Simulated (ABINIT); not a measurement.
**CsI (Pm-3m): G0W0 in ABINIT against the bands in the self-energy**

How does the gap of CsI (Pm-3m) converge in the bands in the self-energy?

Program: ABINIT 10.8.3. Level of theory: PBE and many-body steps on it, plane waves. Results are calculated unless marked as measured.

## 1. The structure

The structure is cubic, space group Pm-3m (No. 221). The conventional cell has a = 4.567 Å, b = 4.567 Å, c = 4.567 Å, α = 90.00°, β = 90.00°, γ = 90.00°. Cs has 8 I at 3.95 Å nearest. Nearest to I lie 8 Cs at 3.95 Å. Farther neighbours and most contacts between anions are not listed.

The cell and positions come from the Crystallography Open Database and are kept as given unless a step says otherwise. Spin-orbit coupling is left out unless a step names it.

## 2. Screening, 4×4×4 mesh, 445 bands, screening to 217.7 eV

This step: ABINIT 10.8.3; RPA screening on PBE, plane waves, norm-conserving pseudopotentials.

The RPA dielectric matrix is built and inverted for each q.

Contents of run.abi:

```
acell 3*1.0 Angstrom
rprim 
  4.566700000000 0.000000000000 0.000000000000
  0.000000000000 4.566700000000 0.000000000000
  0.000000000000 0.000000000000 4.566700000000
ntypat 2
znucl 55 53
natom 2
typat 1 2
xred 
  0.000000000000 0.000000000000 0.000000000000
  0.500000000000 0.500000000000 0.500000000000
pp_dirpath "pseudos"
pseudos "Cs.upf, I.upf"
ecut 31
ngkpt 4 4 4
nshiftk 1
shiftk 0 0 0
kptopt 1
chksymbreak 0
istwfk *1
occopt 1
irdwfk 1
optdriver 3
nband 445
ecuteps 8
inclvkb 2
awtr 1
symchi 1
indata_prefix "in"
outdata_prefix "out"
tmpdata_prefix "tmp"
```

Launch:

```sh
$ OMP_NUM_THREADS=1 mpirun -n 4 abinit run.abi > log
```

The log of the run:

```text
.Version 10.8.3 of ABINIT. v10.8.2 released Aug 2026.

 Symmetries : space group Pm -3 m (#221); Bravais cP (primitive cubic)
[... echo of the input left out ...]
== DATASET  1 ==================================================================
-   mpi_nproc: 4, omp_nthreads: 1 (-1 if OMP is not activated)

--- !DatasetInfo
iteration_state: {dtset: 1, }
dimensions: {natom: 2, nkpt: 10, mband: 445, nsppol: 1, nspinor: 1, nspden: 1, mpw: 5400, }
cutoff_energies: {ecut:  31.0, pawecutdg:  -1.0, }
electrons: {nelect:   1.60000000E+01, charge:   0.00000000E+00, occopt:   1.00000000E+00, tsmear:   1.00000000E-02, }

 SCREENING: Calculation of the susceptibility and dielectric matrices

 Based on a program developped by R.W. Godby, V. Olevano, G. Onida, and L. Reining.
 Incorporated in ABINIT by V. Olevano, G.-M. Rignanese, and M. Torrent.
.Using double precision arithmetic ; gwpc =  8

[... cell and pseudopotentials left out ...]
--------------------------------------------------------------------------------

 ==== K-mesh for the wavefunctions ====
 Number of points in the irreducible wedge :    10
[... list of points left out ...]
 Together with 48 symmetry operations and time-reversal symmetry
 yields    64 points in the full Brillouin Zone.

 ==== Q-mesh for the screening function ====
 Number of points in the irreducible wedge :    10
[... list of points left out ...]
 Together with 48 symmetry operations and time-reversal symmetry
 yields    64 points in the full Brillouin Zone.

 setmesh: FFT mesh size selected  =    36x   36x   36
          total number of points  =        46656

 vcoul_init : cutoff-mode = AUXILIARY_FUNCTION
 q-points for optical limit:   1
     1)      0.000010    0.000020    0.000030

- screening: taking advantage of time-reversal symmetry
- Maximum band index for partially occupied states nbvw = 8
- Remaining bands to be divided among processors   nbcw = 437
- Number of bands treated by each node ~109

 Number of electrons calculated from density =   16.0000; Expected =   16.0000
 average of density, n =  0.024895
 r_s =    2.1245
 omega_plasma =   15.2200 [eV]

 calculating chi0 at frequencies [eV] :
  1    0.000000E+00    0.000000E+00
  2    0.000000E+00    1.521996E+01

--------------------------------------------------------------------------------
  q-point number  1        q = ( 0.000000, 0.000000, 0.000000) [r.l.u.]
--------------------------------------------------------------------------------
[... chi0 elements left out ...]
 For q-point:  0.000010 0.000020 0.000030
  dielectric constant =   3.1233
  dielectric constant without local fields =   3.8029

  Average fulfillment of the sum rule on Im[epsilon] for q-point    1 :    103.32  [%]
[... wings left out ...]
  q-point number  2        q = ( 0.250000, 0.000000, 0.000000) [r.l.u.]
--------------------------------------------------------------------------------
[... chi0 elements left out ...]
  Average fulfillment of the sum rule on Im[epsilon] for q-point    2 :    109.15  [%]

 [... 8 further q-points ...]
```

It took 5.4 min on 4 MPI ranks of Intel Xeon Platinum 8488C (Sapphire Rapids), shared host; peak memory 4.4 GiB.

Numbers from this step:

```yaml
eps_infinity_with_local_fields_on_this_mesh_along_the_program_s_q_direction: 3.123
the_same_without_local_fields: 3.803
plasma_frequency: 15.22 eV
plane_waves_in_the_screening_matrix: 739
```

Local fields lower ε∞ by 18 %.

## 3. 16 bands

This step: G0W0 on PBE, plane waves, norm-conserving pseudopotentials.

Changes to run.abi since step 2:

```diff
@@ -23,8 +23,17 @@
 irdwfk 1
-optdriver 3
-nband 445
+optdriver 4
+nband 16
+gwcalctyp 0
+ecutsigx 31
+symsigma 1
+nkptgw 2
+kptgw 
+  0.5000000000 0.5000000000 0.0000000000
+  0.0000000000 0.0000000000 0.0000000000
+bdgw 
+  6 10
+  6 11
 ecuteps 8
-inclvkb 2
-awtr 1
-symchi 1
+irdscr 1
+ppmodel 1
 indata_prefix "in"
```

The log of the run:

```text
.Version 10.8.3 of ABINIT. v10.8.2 released Aug 2026.

 Symmetries : space group Pm -3 m (#221); Bravais cP (primitive cubic)
[... echo of the input left out ...]
== DATASET  1 ==================================================================
-   mpi_nproc: 4, omp_nthreads: 1 (-1 if OMP is not activated)

--- !DatasetInfo
iteration_state: {dtset: 1, }
dimensions: {natom: 2, nkpt: 10, mband: 16, nsppol: 1, nspinor: 1, nspden: 1, mpw: 5400, }
cutoff_energies: {ecut:  31.0, pawecutdg:  -1.0, }
electrons: {nelect:   1.60000000E+01, charge:   0.00000000E+00, occopt:   1.00000000E+00, tsmear:   1.00000000E-02, }

 SIGMA: Calculation of the GW corrections

 Based on a program developped by R.W. Godby, V. Olevano, G. Onida, and L. Reining.
 Incorporated in ABINIT by V. Olevano, G.-M. Rignanese, and M. Torrent.
.Using double precision arithmetic ; gwpc =  8

[... cell and pseudopotentials left out ...]
--------------------------------------------------------------------------------

 ==== K-mesh for the wavefunctions ====
 Number of points in the irreducible wedge :    10
[... list of points left out ...]
 Together with 48 symmetry operations and time-reversal symmetry
 yields    64 points in the full Brillouin Zone.

 ==== Q-mesh for screening function ====
 Number of points in the irreducible wedge :    10
[... list of points left out ...]
 Together with 48 symmetry operations and time-reversal symmetry
 yields    64 points in the full Brillouin Zone.

 vcoul_init : cutoff-mode = AUXILIARY_FUNCTION
 q-points for optical limit:   1
     1)      0.000010    0.000020    0.000030
 setmesh: FFT mesh size selected  =    45x   45x   45
          total number of points  =        91125

 Number of electrons calculated from density =   16.0000; Expected =   16.0000
 average of density, n =  0.024895
 r_s =    2.1245
 omega_plasma =   15.2200 [eV]

 === KS Band Gaps ===
  >>>> For spin  1
   Minimum direct gap =   3.9685 [eV], located at k-point      :   0.0000  0.0000  0.0000
   Fundamental gap    =   3.8826 [eV], Top of valence bands at :   0.5000  0.5000  0.0000
                                       Bottom of conduction at :   0.0000  0.0000  0.0000
 SIGMA fundamental parameters:
 PLASMON POLE MODEL  1
 number of plane-waves for SigmaX                 5257
 number of plane-waves for SigmaC and W            739
 number of plane-waves for wavefunctions          5257
 number of bands                                    16
 number of independent spin polarizations            1
 number of spinorial components                      1
 number of k-points in IBZ                          10
 number of q-points in IBZ                          10
 number of symmetry operations                      48
 number of k-points in BZ                           64
 number of q-points in BZ                           64
 number of frequencies for dSigma/dE                 9
 frequency step for dSigma/dE [eV]                0.25
 number of omega for Sigma on real axis              0
 max omega for Sigma on real axis  [eV]           0.00
 zcut for avoiding poles [eV]                     0.10

 EPSILON^-1 parameters (SCR file):
 dimension of the eps^-1 matrix on file            739
 dimension of the eps^-1 matrix used               739
 number of plane-waves for wavefunctions          5257
 number of bands                                   445
 number of q-points in IBZ                          10
 number of frequencies                               2
 number of real frequencies                          1
 number of imag frequencies                          1

 matrix elements of self-energy operator (all in [eV])

 Perturbative Calculation

--- !SelfEnergy_ee
iteration_state: {dtset: 1, }
kpoint     : [   0.500,    0.500,    0.000, ]
spin       : 1
KS_gap     :    4.255
QP_gap     :    5.756
Delta_QP_KS:    1.501
data: !SigmaeeData |
     Band     E0 <VxcDFT>   SigX SigC(E0)      Z dSigC/dE  Sig(E)    E-E0       E
        6   0.521 -10.693 -14.016   3.016   0.817  -0.224 -10.944  -0.251   0.270
        7   0.521 -10.693 -14.016   3.016   0.817  -0.224 -10.944  -0.251   0.270
        8   1.377 -11.175 -14.175   3.015   0.824  -0.213 -11.163   0.012   1.389
        9   5.632  -6.875  -3.183  -1.943   0.865  -0.156  -5.361   1.513   7.145
       10   6.310  -7.494  -3.617  -1.814   0.866  -0.155  -5.708   1.786   8.096

--- !SelfEnergy_ee
iteration_state: {dtset: 1, }
kpoint     : [   0.000,    0.000,    0.000, ]
spin       : 1
KS_gap     :    3.968
QP_gap     :    5.381
Delta_QP_KS:    1.413
data: !SigmaeeData |
     Band     E0 <VxcDFT>   SigX SigC(E0)      Z dSigC/dE  Sig(E)    E-E0       E
        6   1.291 -11.162 -14.184   3.021   0.825  -0.213 -11.163  -0.001   1.289
        7   1.291 -11.162 -14.184   3.021   0.825  -0.213 -11.163  -0.001   1.289
        8   1.291 -11.162 -14.184   3.021   0.825  -0.213 -11.163  -0.001   1.289
        9   5.259  -6.867  -3.168  -2.069   0.866  -0.155  -5.456   1.412   6.671
       10   5.570  -6.929  -3.251  -1.949   0.863  -0.159  -5.437   1.492   7.062
       11   5.570  -6.929  -3.251  -1.949   0.863  -0.159  -5.437   1.492   7.062

== END DATASET(S) ==============================================================
================================================================================

 -outvars: echo values of variables after computation  --------
           etotal      0.0000000000E+00
            nband          16
             nkpt          10
          spgroup         221
 [... the other variables as echoed above ...]

 Calculation completed.
```

Wall time 16 s (4 MPI ranks); peak memory 2 GiB; 63 s of CPU time.

This step gave:

```yaml
g0w0_gap_on_the_points_computed: 5.282 eV
starting_gap_on_the_mesh: 3.883 eV
k_of_the_valence_top: 0.5, 0.5, 0
k_of_the_conduction_bottom: 0, 0, 0
z_at_the_valence_top: 0.824
z_at_the_conduction_bottom: 0.866
least_direct_g0w0_gap_on_the_computed_points: 5.382 eV
```

## 4. 21 bands

Changes to run.abi since step 3:

```diff
@@ -24,3 +24,3 @@
 optdriver 4
-nband 16
+nband 21
 gwcalctyp 0
```

The log of the run:

```text
.Version 10.8.3 of ABINIT. v10.8.2 released Aug 2026.

 Symmetries : space group Pm -3 m (#221); Bravais cP (primitive cubic)
[... echo of the input left out ...]
== DATASET  1 ==================================================================
-   mpi_nproc: 4, omp_nthreads: 1 (-1 if OMP is not activated)

--- !DatasetInfo
iteration_state: {dtset: 1, }
dimensions: {natom: 2, nkpt: 10, mband: 21, nsppol: 1, nspinor: 1, nspden: 1, mpw: 5400, }
cutoff_energies: {ecut:  31.0, pawecutdg:  -1.0, }
electrons: {nelect:   1.60000000E+01, charge:   0.00000000E+00, occopt:   1.00000000E+00, tsmear:   1.00000000E-02, }

 SIGMA: Calculation of the GW corrections

 Based on a program developped by R.W. Godby, V. Olevano, G. Onida, and L. Reining.
 Incorporated in ABINIT by V. Olevano, G.-M. Rignanese, and M. Torrent.
.Using double precision arithmetic ; gwpc =  8

[... cell and pseudopotentials left out ...]
--------------------------------------------------------------------------------

 ==== K-mesh for the wavefunctions ====
 Number of points in the irreducible wedge :    10
[... list of points left out ...]
 Together with 48 symmetry operations and time-reversal symmetry
 yields    64 points in the full Brillouin Zone.

 ==== Q-mesh for screening function ====
 Number of points in the irreducible wedge :    10
[... list of points left out ...]
 Together with 48 symmetry operations and time-reversal symmetry
 yields    64 points in the full Brillouin Zone.

 vcoul_init : cutoff-mode = AUXILIARY_FUNCTION
 q-points for optical limit:   1
     1)      0.000010    0.000020    0.000030
 setmesh: FFT mesh size selected  =    45x   45x   45
          total number of points  =        91125

 Number of electrons calculated from density =   16.0000; Expected =   16.0000
[...]
number of omega for Sigma on real axis              0
 max omega for Sigma on real axis  [eV]           0.00
 zcut for avoiding poles [eV]                     0.10

 EPSILON^-1 parameters (SCR file):
 dimension of the eps^-1 matrix on file            739
 dimension of the eps^-1 matrix used               739
 number of plane-waves for wavefunctions          5257
 number of bands                                   445
 number of q-points in IBZ                          10
 number of frequencies                               2
 number of real frequencies                          1
 number of imag frequencies                          1

 matrix elements of self-energy operator (all in [eV])

 Perturbative Calculation

--- !SelfEnergy_ee
iteration_state: {dtset: 1, }
kpoint     : [   0.500,    0.500,    0.000, ]
spin       : 1
KS_gap     :    4.255
QP_gap     :    5.715
Delta_QP_KS:    1.459
data: !SigmaeeData |
     Band     E0 <VxcDFT>   SigX SigC(E0)      Z dSigC/dE  Sig(E)    E-E0       E
        6   0.521 -10.693 -14.016   2.727   0.812  -0.232 -11.176  -0.483   0.038
        7   0.521 -10.693 -14.016   2.727   0.812  -0.232 -11.176  -0.483   0.038
        8   1.377 -11.175 -14.175   2.712   0.818  -0.222 -11.411  -0.236   1.141
[...]
--- !SelfEnergy_ee
iteration_state: {dtset: 1, }
kpoint     : [   0.000,    0.000,    0.000, ]
spin       : 1
KS_gap     :    3.968
QP_gap     :    5.386
Delta_QP_KS:    1.418
data: !SigmaeeData |
     Band     E0 <VxcDFT>   SigX SigC(E0)      Z dSigC/dE  Sig(E)    E-E0       E
[...]
10   5.570  -6.929  -3.251  -2.236   0.855  -0.170  -5.696   1.233   6.803
       11   5.570  -6.929  -3.251  -2.236   0.855  -0.170  -5.696   1.233   6.803

== END DATASET(S) ==============================================================
================================================================================

 -outvars: echo values of variables after computation  --------
           etotal      0.0000000000E+00
            nband          21
             nkpt          10
          spgroup         221
 [... the other variables as echoed above ...]

 Calculation completed.
```

Elapsed: 22 s, on 4 MPI ranks; peak memory 2.1 GiB; 88 s of CPU time.

This step gave:

```
G0W0 gap on the points computed              : 5.28 eV
starting gap on the mesh                     : 3.883 eV
k of the valence top                         : 0.5, 0.5, 0
k of the conduction bottom                   : 0, 0, 0
Z at the valence top                         : 0.818
Z at the conduction bottom                   : 0.858
least direct G0W0 gap on the computed points : 5.386 eV
```

## 5. 47 bands

Changes to run.abi since step 4:

```diff
@@ -24,3 +24,3 @@
 optdriver 4
-nband 21
+nband 47
 gwcalctyp 0
```

The log of the run:

```text
.Version 10.8.3 of ABINIT. v10.8.2 released Aug 2026.

 Symmetries : space group Pm -3 m (#221); Bravais cP (primitive cubic)
[... echo of the input left out ...]
== DATASET  1 ==================================================================
-   mpi_nproc: 4, omp_nthreads: 1 (-1 if OMP is not activated)

--- !DatasetInfo
iteration_state: {dtset: 1, }
dimensions: {natom: 2, nkpt: 10, mband: 47, nsppol: 1, nspinor: 1, nspden: 1, mpw: 5400, }
cutoff_energies: {ecut:  31.0, pawecutdg:  -1.0, }
electrons: {nelect:   1.60000000E+01, charge:   0.00000000E+00, occopt:   1.00000000E+00, tsmear:   1.00000000E-02, }

 SIGMA: Calculation of the GW corrections

 Based on a program developped by R.W. Godby, V. Olevano, G. Onida, and L. Reining.
 Incorporated in ABINIT by V. Olevano, G.-M. Rignanese, and M. Torrent.
.Using double precision arithmetic ; gwpc =  8

[... cell and pseudopotentials left out ...]
--------------------------------------------------------------------------------

 ==== K-mesh for the wavefunctions ====
 Number of points in the irreducible wedge :    10
[... list of points left out ...]
 Together with 48 symmetry operations and time-reversal symmetry
 yields    64 points in the full Brillouin Zone.

 ==== Q-mesh for screening function ====
 Number of points in the irreducible wedge :    10
[... list of points left out ...]
 Together with 48 symmetry operations and time-reversal symmetry
 yields    64 points in the full Brillouin Zone.

 vcoul_init : cutoff-mode = AUXILIARY_FUNCTION
 q-points for optical limit:   1
     1)      0.000010    0.000020    0.000030
 setmesh: FFT mesh size selected  =    45x   45x   45
          total number of points  =        91125

 Number of electrons calculated from density =   16.0000; Expected =   16.0000
[...]
number of omega for Sigma on real axis              0
 max omega for Sigma on real axis  [eV]           0.00
 zcut for avoiding poles [eV]                     0.10

 EPSILON^-1 parameters (SCR file):
 dimension of the eps^-1 matrix on file            739
 dimension of the eps^-1 matrix used               739
 number of plane-waves for wavefunctions          5257
 number of bands                                   445
 number of q-points in IBZ                          10
 number of frequencies                               2
 number of real frequencies                          1
 number of imag frequencies                          1

 matrix elements of self-energy operator (all in [eV])

 Perturbative Calculation

--- !SelfEnergy_ee
iteration_state: {dtset: 1, }
kpoint     : [   0.500,    0.500,    0.000, ]
spin       : 1
KS_gap     :    4.255
QP_gap     :    5.846
Delta_QP_KS:    1.591
data: !SigmaeeData |
     Band     E0 <VxcDFT>   SigX SigC(E0)      Z dSigC/dE  Sig(E)    E-E0       E
        6   0.521 -10.693 -14.016   2.043   0.801  -0.248 -11.718  -1.026  -0.505
        7   0.521 -10.693 -14.016   2.043   0.801  -0.248 -11.718  -1.026  -0.505
        8   1.377 -11.175 -14.175   1.951   0.806  -0.240 -12.021  -0.846   0.531
[...]
--- !SelfEnergy_ee
iteration_state: {dtset: 1, }
kpoint     : [   0.000,    0.000,    0.000, ]
spin       : 1
KS_gap     :    3.968
QP_gap     :    5.576
Delta_QP_KS:    1.608
data: !SigmaeeData |
     Band     E0 <VxcDFT>   SigX SigC(E0)      Z dSigC/dE  Sig(E)    E-E0       E
[...]
10   5.570  -6.929  -3.251  -2.781   0.843  -0.186  -6.173   0.756   6.326
       11   5.570  -6.929  -3.251  -2.781   0.843  -0.186  -6.173   0.756   6.326

== END DATASET(S) ==============================================================
================================================================================

 -outvars: echo values of variables after computation  --------
           etotal      0.0000000000E+00
            nband          47
             nkpt          10
          spgroup         221
 [... the other variables as echoed above ...]

 Calculation completed.
```

It took 40 s on 4 MPI ranks; peak memory 2.3 GiB; 2.6 min of CPU time.

This step gave:

```yaml
g0w0_gap_on_the_points_computed: 5.471 eV
starting_gap_on_the_mesh: 3.883 eV
k_of_the_valence_top: 0.5, 0.5, 0
k_of_the_conduction_bottom: 0, 0, 0
z_at_the_valence_top: 0.806
z_at_the_conduction_bottom: 0.848
least_direct_g0w0_gap_on_the_computed_points: 5.576 eV
```

(Continued in part 2 of 2.)

[Paths, hosts, dates, memory and timing lines, banners, echoed tables and standing remarks are left out of the program output.]

[Logs are printed without paths, hosts, clocks, repeated set-up lines and the standing remarks that a program may print on its own settings, such as how far it seeks lower states.]

[Runs of the session that timed out or met a known fault of the program may be left out.]

[Hosts, paths, dates, database ids (printed as entryN), source tags and the programs' standing remarks are cut or masked in the printed files.]

[G0W0 gaps are taken among the corrected bands and points alone; a level outside them can change the order at an edge.]

[Where the unnamed code stands beside ABINIT at settings called matched, ABINIT's density can come from a denser mesh and the files from another edition; pairs whose starting gaps differed by over 0.03 eV were left out, so agreement reads better than it is.]
